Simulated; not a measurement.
# SiC (P6_3mc): Nb_Si, q = +1, part 2 of 2

Wanted: the geometry of Nb_Si at charge +1 in SiC (P6_3mc), and the states that it brings. We take a cell of 108 host atoms with 1 Si taken out and 1 Nb put in.

Plane-wave PAW DFT, r2SCAN; relaxation and single points of a defect supercell at fixed charge in a uniform background.

So far: Set-up; Relaxing the atoms, r2SCAN.

### 2. Relaxing the atoms, r2SCAN (continued)

Level of this step: plane-wave PAW DFT, r2SCAN; relaxation of all atoms of a defect supercell at fixed charge in a uniform background; PAW set soft_1.

The steps of the relaxation:

| step | energy less that of the first step (eV) | largest force component (eV/Å) |
| --- | --- | --- |
| 1 | 0.0000 | 7.2748 |
| 2 | -4.2989 | 1.6034 |
| 3 | -5.0066 | 1.9579 |
| 4 | -5.2323 | 0.3829 |
| 5 | -5.2559 | 0.0782 |
| 6 | -5.2570 | 0.0500 |
| 7 | -5.2574 | 0.0199 |

The atoms that moved most (Å, from the sites as typed, ahead of the random displacement):

```
 atom      dx      dy      dz  length
 C104  -0.037   0.020  -0.213   0.217
  C71  -0.132   0.077   0.046   0.160
  C59   0.020  -0.121   0.076   0.145
 C107   0.115   0.043   0.076   0.145
 Si62  -0.048   0.027  -0.053   0.076
Nb101  -0.018   0.012  -0.058   0.062
 Si98  -0.010   0.024  -0.042   0.049
 Si99   0.024   0.005   0.042   0.048
```

The largest force component ends at 0.0199 eV/Å, within the tolerance of 0.02 eV/Å. The energy fell by 5.26 eV, counted from the randomly displaced start.

Neighbours of Nb101 at the end:

```
atom  distance (Å)
 C71         2.046
C104         2.049
C107         2.057
 C59         2.059
Si50         3.077
Si98         3.078
 Si5         3.092
Si53         3.094
Si62         3.098
Si77         3.101
Si65         3.101
Si29         3.110
Si89         3.112
Si63         3.146
```

### 3. Single point

The relaxed structure is kept and the sampling changed to a 2×2×2 shifted mesh. This run also reports how far each state near the gap is spread, and the spin density at the nuclei.

The sampling is now a 2×2×2 shifted mesh.

Contents of qp1_M2.point/input.yaml:

```yaml
crystal:
  checkpoint: "../qp1_M2.relax.run"
  host: checkpoint
total_charge: 1
basis:
  ecutwfc: 500
  xc_grid: 2
hamiltonian:
  xc: r2scan
  pseudopotentials: { kind: paw, paw: { folder: soft_1 } }
kpoints:
  mp_grid: { grid: [2, 2, 2], shift: [0.5, 0.5, 0.5] }
magnetization:
  spin_polarized: true
  initial_magnetization: 2
  spin_locking: { lock_magnetization: hard }
scf:
  occupations: { method: fermi_dirac, width: 0.01 }
  max_iter: 100
output:
  forces: true
  eigenvalues: true
  charged_corrections:
    epsilon: [7.09, 7.09, 7.35]
    static_epsilon: [10.43, 10.43, 10.95]
    defect_position: [0.666667, 0.666667, 0.499722]
  eigenstates: { localisation: true }
  populations: true
  efg: {}
  band_densities: [{ bands: [v1, v1] }, { bands: [c1, c1] }]
  write_density: true
  write_potential: true
  volumetric_format: npy
checkpoint:
  read: "../qp1_M2.relax.run"
  write: "../qp1_M2.point.run"
  compress: false
  write_wavefunctions: false
  write_every: 100000
```

On the command line:

```console
$ dft run input.yaml --threads 4 --pin off --max-ram 15073MiB --backend cpu --events-out ev --progress --plain --runs-dir out
```

Numbers of over 12 decimals in the logs are rounded to 6 here.

What it wrote:

```text
[...]
crystal.checkpoint: the structure is that of <dir>, a `relax` run, at its step 7: its result, under r2scan at a charge of 1 e; 108 atoms read, 0 with a starting moment; crystal.structure_sha256 for this input is
Nb: output.efg is read without spin–orbit coupling, which moves field gradients at and beside such atoms by some per cent and up to a factor of two; PAW files take it under magnetization.noncollinear and magnetization.spin_orbit
[...]
Crystal: 108 atoms, lattice volume = 1116.095 Å³
Basis set: ecut = 500 eV, 28399 PW (Γ), exchange–correlation on 144×144×240 points (8 copies of the dense FFT grid, shifted against one another)
Bands: 329, of which v1, the nominal top of the filled ones, is band 220 counted from 1 (219 counted from 0)
Symmetry: 1 space group operations
[...]
k-points: 4 of 8 (time reversal used)
[...]
Stability of the state it starts from, as read at its close in the collinear treatment: not read, because the mixer in use, unlike msr1, does not test its closes by its own steps (another_mixer); its run was given moments
Starting moments: Σ|m| = 2 μB on 108 of 108 sites; this step starts from the density that it was given
[...]
SCF iter   1: F=—  HF=-52062.382064 eV  |F-HF|=—  |Δ(HF+E_count)|=         —  Δρ=1.56e-3 (↑1.54e-3 ↓1.56e-3)  dr2=9.91e-2  dr2_τ=1.16e-3  dr2_m=4.77e-3  M=2.000 μB ∫|m|=2.183 μB  β_m=1.20  ethr=2.33e-5  ⟨swp⟩=8.5  Hψ=19281  notcnv=0  defer=1
[...]
spin=Collinear: Kerker preconditioning applied to the charge; magnetization (m = ρ↑ − ρ↓) channel mixes plain (no charge-response kernel on spin).
SCF iter   2: F=—  HF=-52062.390033 eV  |F-HF|=—  |Δ(HF+E_count)|=   7.97e-3  Δρ=1.05e-3 (↑1.05e-3 ↓1.03e-3)  dr2=6.18e-2  dr2_τ=1.02e-4  dr2_m=7.00e-5  M=2.000 μB ∫|m|=2.189 μB  β_m=1.20  ethr=2.25e-5  ⟨swp⟩=3.2  Hψ=5009  notcnv=0  defer=1  κ⁻¹=1.0e0(r=1)
[...]
SCF iter  16: F=-52062.388857 eV  HF=-52062.388857 eV  |F-HF|=5.75e-10  |Δ(HF+E_count)|=   1.94e-8  Δρ=4.16e-7 (↑4.16e-7 ↓3.03e-7)  dr2=3.65e-9  dr2_τ=3.68e-11  dr2_m=1.78e-10  M=2.000 μB ∫|m|=2.184 μB  ethr=3.93e-12  ⟨swp⟩=9.4  Hψ=15259  notcnv=0
SCF 1 converged in 16 iterations: F = -52062.388857 eV  dr2 = 3.65e-9
[...]
this state was not tested for a lower state beside it, because the mixer in use, unlike msr1, does not test its closes by its own steps (another_mixer; see scf.mixing.algorithm and scf.lower_state_search)
SCF converged after 16 iterations
Magnetization: 2.0000 μB (221.0000 up, 219.0000 down)
Absolute magnetization: 2.1897 μB (∫|ρ↑−ρ↓|, with the PAW one-centre terms)
[...]
Per-site moments (μB) at R_I (Å): [(0.000649113, 0.775689), (0.000443709, 0.775579), (0.00118084, 0.776110), [... 105 left out ...]
Free energy (F): -52062.388857 eV
[...]
Internal energy: -52062.383334 eV  (E = F + TS)
E sigma→0 (E₀):  -52062.386095 eV
Entropy (-TS):   -0.005522 eV (-0.051 meV/atom)
Fermi energy:    10.453019 (↑ 11.690106, ↓ 9.326387) eV
[...]
--- Forces (eV/Å), atoms counted from 1 ---
  atom   1  Si    -0.03115594     0.00386394    -0.05440913
  atom   2  Si     0.01167674    -0.00908231    -0.00189644
  [... 2 atoms left out ...]
  atom   5  Si    -0.00132175    -0.13847637    -0.00616752
  [... 23 atoms left out ...]
  atom  29  Si     0.07362568     0.01667303    -0.04195791
  [... 23 atoms left out ...]
  atom  53  Si     0.07462259     0.04081836    -0.02471181
  [... 5 atoms left out ...]
  atom  59  C     -0.28596436    -0.06948879    -0.19426793
  [... 3 atoms left out ...]
  atom  63  Si    -0.01749808     0.02969619    -0.05185457
  [... 7 atoms left out ...]
  atom  71  C     -0.12312636     0.07209327    -0.01380878
  [... 17 atoms left out ...]
  atom  89  Si     0.06454656    -0.08133543    -0.03830823
  [... 11 atoms left out ...]
  atom 101  Nb     0.35313372    -0.19293644     0.30762276
  [... 2 atoms left out ...]
  atom 104  C      0.05418411    -0.02329908    -0.01615245
  [... 2 atoms left out ...]
  atom 107  C     -0.08335934     0.30105555    -0.14294194
  [... 1 atom left out ...]
  max |Σ_I F_I| component: 6.83e-2 eV/Å
--- PAW observables at the nuclei: V_zz in 10²¹ V/m², potentials from the cell's mean, atoms counted from 1 ---
  [... 8 lines on atoms farther from the defect left out ...]
  atom   5  Si V_zz =    -0.873481   η = 0.7519   by run symmetry: allowed
            electrostatic potential = -1361.581071 V   contact ρ = 12850.657884 e/Å³   contact ρ_s (e/Å³): all electrons -0.018709, valence -0.017491
  [... 46 lines on atoms farther from the defect left out ...]
  atom  29  Si V_zz =    -0.658793   η = 0.9046   by run symmetry: allowed
[...]
atom  53  Si V_zz =    -0.847634   η = 0.6607   by run symmetry: allowed
[...]
atom  59  C  V_zz =    -1.265936   η = 0.4618   by run symmetry: allowed
[...]
atom  63  Si V_zz =    -0.722033   η = 0.9026   by run symmetry: allowed
[...]
atom  71  C  V_zz =    -1.359035   η = 0.3133   by run symmetry: allowed
[...]
atom  89  Si V_zz =    +0.667268   η = 0.9991   by run symmetry: allowed
[...]
atom 101  Nb V_zz =    +8.190328   η = 0.6547   by run symmetry: allowed
[...]
atom 104  C  V_zz =    -1.455349   η = 0.2511   by run symmetry: allowed
[...]
atom 107  C  V_zz =    -1.278776   η = 0.4599   by run symmetry: allowed
[...]
F Makov-Payne    = n/a  (the rows are of the electrons' constant alone; dft place-levels tells what screens the charge)
[...]
--- Band table (eV; the first three rows and the last of 8) ---
[...]
[... further k-points left out ...]
--- Löwdin populations: 108 sites ---
  site symbol       q [e]    m [muB]
     0     Si      2.9258    -0.0031
     1     Si      2.9293    -0.0016
  [... 2 atoms left out ...]
     4     Si      2.9444     0.0017
  [... 23 atoms left out ...]
    28     Si      2.9475     0.0164
  [... 23 atoms left out ...]
    52     Si      2.9447     0.0017
  [... 5 atoms left out ...]
    58      C      4.9188    -0.0067
  [... 3 atoms left out ...]
    62     Si      2.9397     0.0014
  [... 7 atoms left out ...]
    70      C      4.9156    -0.0021
  [... 17 atoms left out ...]
    88     Si      2.9480     0.0175
  [... 11 atoms left out ...]
   100     Nb     12.0746     0.8061
  [... 2 atoms left out ...]
   103      C      4.9249     0.0133
  [... 2 atoms left out ...]
   106      C      4.9171    -0.0065
  [... 1 atom left out ...]
  spilling = 0.009912 (of n_electrons = 440.000000)
--- Band densities, each state counted as filled ---
  window                                       electrons  max residual (eV)  cut levels
  bands: [v1, v1]                    1.000000 + 1.000000             2.4e-4           0
  bands: [c1, c1]                    1.000000 + 1.000000             4.5e-4           0
```

Run time: 15 min. Hardware: 4 threads of Arm Neoverse V1, shared host; peak memory 9.2 GiB.

Under r2SCAN at a 2×2×2 shifted mesh the largest force component on this structure is 0.35 eV/Å, so it isn't at rest in these settings.

States next to the filling edge at the first k-point, on the run's own zero (eigenstates.tsv). The participation number counts the atoms that a state is spread over, of 108; bands count from 0.

```csv
spin,band,energy (eV),occupation,participation,largest share on,share
down,214,8.935,1.00,32.0,C71,0.10
down,215,8.981,1.00,61.6,C104,0.04
down,216,9.095,1.00,74.4,C47,0.03
down,217,9.129,1.00,52.4,C104,0.06
down,218,9.161,1.00,75.2,C9,0.02
down,219,9.316,0.74,79.0,C58,0.02
down,220,12.254,0.00,57.6,Nb101,0.08
down,221,12.325,0.00,70.5,Nb101,0.07
down,222,12.462,0.00,10.0,Nb101,0.30
down,223,12.554,0.00,35.2,Nb101,0.14
down,224,12.777,0.00,35.0,Nb101,0.14
up,215,8.951,1.00,63.3,C104,0.04
up,216,9.050,1.00,76.9,Nb101,0.03
up,217,9.088,1.00,54.3,C104,0.05
up,218,9.133,1.00,76.3,C93,0.02
up,219,9.277,1.00,79.9,C58,0.02
up,220,11.562,1.00,3.6,Nb101,0.52
up,221,12.163,0.00,5.4,Nb101,0.42
up,222,12.193,0.00,34.8,Nb101,0.13
up,223,12.326,0.00,53.9,Nb101,0.10
up,224,12.677,0.00,64.7,Nb101,0.08
up,225,12.701,0.00,58.4,Nb101,0.08
```

Valence electrons by atom (Löwdin), nearest atoms first, with the excess over far atoms of the same element, which can also hold differences between inequivalent host sites (the log counts sites from 0):

```csv
atom,distance from the centre (Å),electrons,excess
Nb101,0.06,12.075,-
C59,2.03,4.919,-0.047
C107,2.03,4.917,-0.049
C71,2.04,4.916,-0.050
C104,2.11,4.925,-0.041
Si53,3.09,2.945,0.010
Si89,3.09,2.948,0.013
Si29,3.09,2.948,0.013
```

The largest moments in the atoms' spheres: Nb101 0.37, C58 0.02, C106 0.02, C103 0.02, C60 0.02, C43 0.02 μB.

Isotropic hyperfine couplings from the contact spin densities (Fermi contact term with core polarisation, no dipolar part), the largest:

| atom | isotope | distance from the centre (Å) | contact spin density (e/Å³) | A (MHz) |
| --- | --- | --- | --- | --- |
| Nb101 | 93Nb | 0.06 | -1.37 | -111.3 |
| Si99 | 29Si | 3.13 | 0.299 | -19.7 |
| Si89 | 29Si | 3.09 | 0.290 | -19.1 |
| Si51 | 29Si | 3.13 | 0.274 | -18.0 |
| Si77 | 29Si | 3.12 | 0.268 | -17.6 |
| Si29 | 29Si | 3.09 | 0.263 | -17.3 |
| Si65 | 29Si | 3.12 | 0.241 | -15.8 |
| C106 | 13C | 4.79 | 0.0803 | 6.7 |
| C58 | 13C | 4.79 | 0.0751 | 6.3 |
| C47 | 13C | 4.74 | 0.0721 | 6.0 |

Spin density in the ac plane at fractional y = 0.667, through the centre, with atoms of Si and C and Nb within 0.45 Å of it.

Ten even steps from '0' (0.00 e/Å³) to '9' (0.19 e/Å³), each cell a mean:
```
00000000000000000000000000
00000000000000000000000000
00000000000000000000000000
00000000000000000000000000
00000000000000000000000000
00000000000000000000000000
00000000000000000000000000
00000000000000000000000000
00000000000000000000000000
00000000000000000000000000
00000000000000132000000000
00000000000001399531100000
00000000000000012479410000
00000000000000000012100000
00000000000000000000000000
00000000000000000000000000
00000000000000000000000000
00000000000000000000000000
00000000000000000000000000
00000000000000000000000000
00000000000000000000000000
00000000000000000000000000
00000000000000000000000000
00000000000000000000000000
```
Columns run along a (9.2 Å), rows up along c (15.1 Å). Atoms in or near the plane, at fractional coordinates: Si at (0.00, 0.50), Si at (0.00, 0.00), C at (0.00, 0.87), C at (0.00, 0.37), Si at (0.33, 0.50), Si at (0.33, 0.00), C at (0.33, 0.87), C at (0.33, 0.37), Nb at (0.67, 0.50), Si at (0.67, 0.00), C at (0.67, 0.87), C at (0.66, 0.36).

Electrostatic potential energy in the ac plane at fractional y = 0.667, through the centre, with atoms of Si and C and Nb within 0.45 Å of it. With pseudopotentials it is smooth inside the atoms' cores, unlike the true potential.

Values in eV, 13 rows by 16 columns, each cell a mean:
```
-11   0  11  10  -5 -11  -5   9  11   1 -11  -9   6  11   7  -9
-30   1   7   7  -7 -31  -9   7   7   3 -27 -21   6   6   7 -19
  8   9   4   6  10   8  10   6   4   9   9   9   8   4   8  10
 13  11   7   8  12  13  12   8   7  11  13  13  10   6   9  12
 11   9   3   4  10  11  10   5   3   8  11  11   7   3   6  11
 -1   8  10  10   5  -1   6  10  11   6  -4  -1   8  10   9   2
-16  -9   9   6 -17 -15 -15   7   7 -19 -37 -35  -5   9   2 -20
-14   7  11  11  -1 -16   1  11  10   4 -12  -5   9  11  10  -9
-13   5   2   4  -2 -15  -1   4   3   1 -22 -13   6   2   5  -9
 13  12   9  10  12  13  12   9   9  12  13  13  11   9  11  13
 12   9   2   4  10  12  10   4   2   9  12  11   7   1   7  11
 10  10   8   9  10  10  10   9   8  10  10  10  10   8  10  10
-12  -3   9   8  -9 -11  -9   7   9  -2 -12 -12   3   9   5 -13
```
Columns run along a (9.2 Å; values clipped at the 3rd and 97th percentile), rows up along c (15.1 Å). Atoms in or near the plane, at fractional coordinates: Si at (0.00, 0.50), Si at (0.00, 0.00), C at (0.00, 0.87), C at (0.00, 0.37), Si at (0.33, 0.50), Si at (0.33, 0.00), C at (0.33, 0.87), C at (0.33, 0.37), Nb at (0.67, 0.50), Si at (0.67, 0.00), C at (0.67, 0.87), C at (0.66, 0.36).

Valence density in the ac plane at fractional y = 0.667, through the centre, with atoms of Si and C and Nb within 0.45 Å of it. It is the smooth field of the valence electrons, not physical close to the nuclei.

Ten steps, logarithmic in the rise over the least value, from '0' (0.1 e/Å³) to '9' (4.8 e/Å³), each cell a mean:
```
44332333334332333333322333
65421135665311245664311346
77543356776533457776433467
77543456776543457776534567
44333333443333334443333334
00233321001233310001233210
01345532002455431002455420
02356542112455531013455431
01234321001334320002344320
11233321111233221011233221
33444443334444446764444443
23444454224444579998544443
33332333333322479998422334
65421235665311246764211346
77532357776432457775423467
76543456776543467776434567
43333334443333345554333334
00233321001233321111233210
01345531002455431002455420
02456542112456531013455431
01234321001344320002344320
11233321111233321112233211
33444443334444443334444443
23444444224544443234444443
```
Columns run along a (9.2 Å), rows up along c (15.1 Å). Atoms in or near the plane, at fractional coordinates: Si at (0.00, 0.50), Si at (0.00, 0.00), C at (0.00, 0.87), C at (0.00, 0.37), Si at (0.33, 0.50), Si at (0.33, 0.00), C at (0.33, 0.87), C at (0.33, 0.37), Nb at (0.67, 0.50), Si at (0.67, 0.00), C at (0.67, 0.87), C at (0.66, 0.36).

From the caveats of place-levels on the r2SCAN run of this state at a 2×2×2 shifted mesh, each cut to its opening words:

- charge +1 (2 μB): it parts from the run at its places by a charge that spreads by about 3.9 Å along one vector (1.4 Å or more is wide), by its potential at epsilon [7.09, 7.09, [...]
- charge +1 (2 μB): its alignment with the host at atomic sites is doubtful: the mean over the far sites moves by +0.1200 eV from their farther parts to their nearer, more than [...]
- charge +1 (2 μB): its sublattices stand up to 0.0172 Å off the host's, which by the two runs' forces adds about +0.01 eV to its energy against the host's, and moves the band [...]
- charge +1 (2 μB): its moments are held at its close (magnetization.spin_locking), by a field of 1.127 eV a Bohr magneton, and its energy and levels are of the state that this [...]
- charge +1 (2 μB): flagged: stability check not made

### 4. Outcome

```
charge                                                                 : +1
total moment                                                           : 2.00 μB, locked in the input
energy over the lowest state of this charge, uncorrected               : 2.22 eV
energy gained in the first finished relaxation of this state as set up : 5.26 eV, from the randomly displaced start
largest displacement from the ideal sites                              : 0.22 Å
neighbours of Nb101                                                    : C 2.05, C 2.05, C 2.06, C 2.06, Si 3.08, Si 3.08, Si 3.09, Si 3.09, Si 3.10, Si 3.10, Si 3.10, Si 3.11, Si 3.11 Å
move of Nb101 off its site                                             : 0.06 Å
states at the filling edge                                             : filled in part
```

In words: At charge +1 the cell relaxes by 5.26 eV from its start (a figure that depends in part on that start) in its first finished relaxation; after the last one (r2SCAN) atoms stand up to 0.22 Å from the ideal sites. place-levels (r2SCAN) holds charge +1 at 0 μB (lowest) and 2 μB (2.12 eV over the lowest), and puts (+1/0) at 1.84 eV above the valence top, with a gap of 2.37 eV. Another run of this charge, with another spin or start, lies 2.22 eV lower under r2SCAN at a 2×2×2 shifted mesh, so this is not the ground state. The energy fell by 5.257 eV from the randomly displaced start; against the sites as typed, C104 ends farthest off, by 0.22 Å. Under r2SCAN at a 2×2×2 shifted mesh, some levels at the filling edge are filled in part, under a smearing of 0.01 eV. Limits: r2SCAN makes the gap too small and tends to spread out bound carriers; force components of up to 0.35 eV/Å remain in a run at the final settings.

[Logs are printed without paths, hosts, clocks, repeated set-up lines and the standing remarks that a program may print on its own settings, such as how far it seeks lower states.]

[Hosts, paths, dates, database ids (printed as entryN), source tags and the programs' standing remarks are cut or masked in the printed files.]

[A defect's name tells the site on which it was built; relaxed atoms can leave that site.]

[For some hosts the program warned that the k-mesh of the response run may be too coarse for force constants and the static dielectric constant; such warnings are not shown here.]
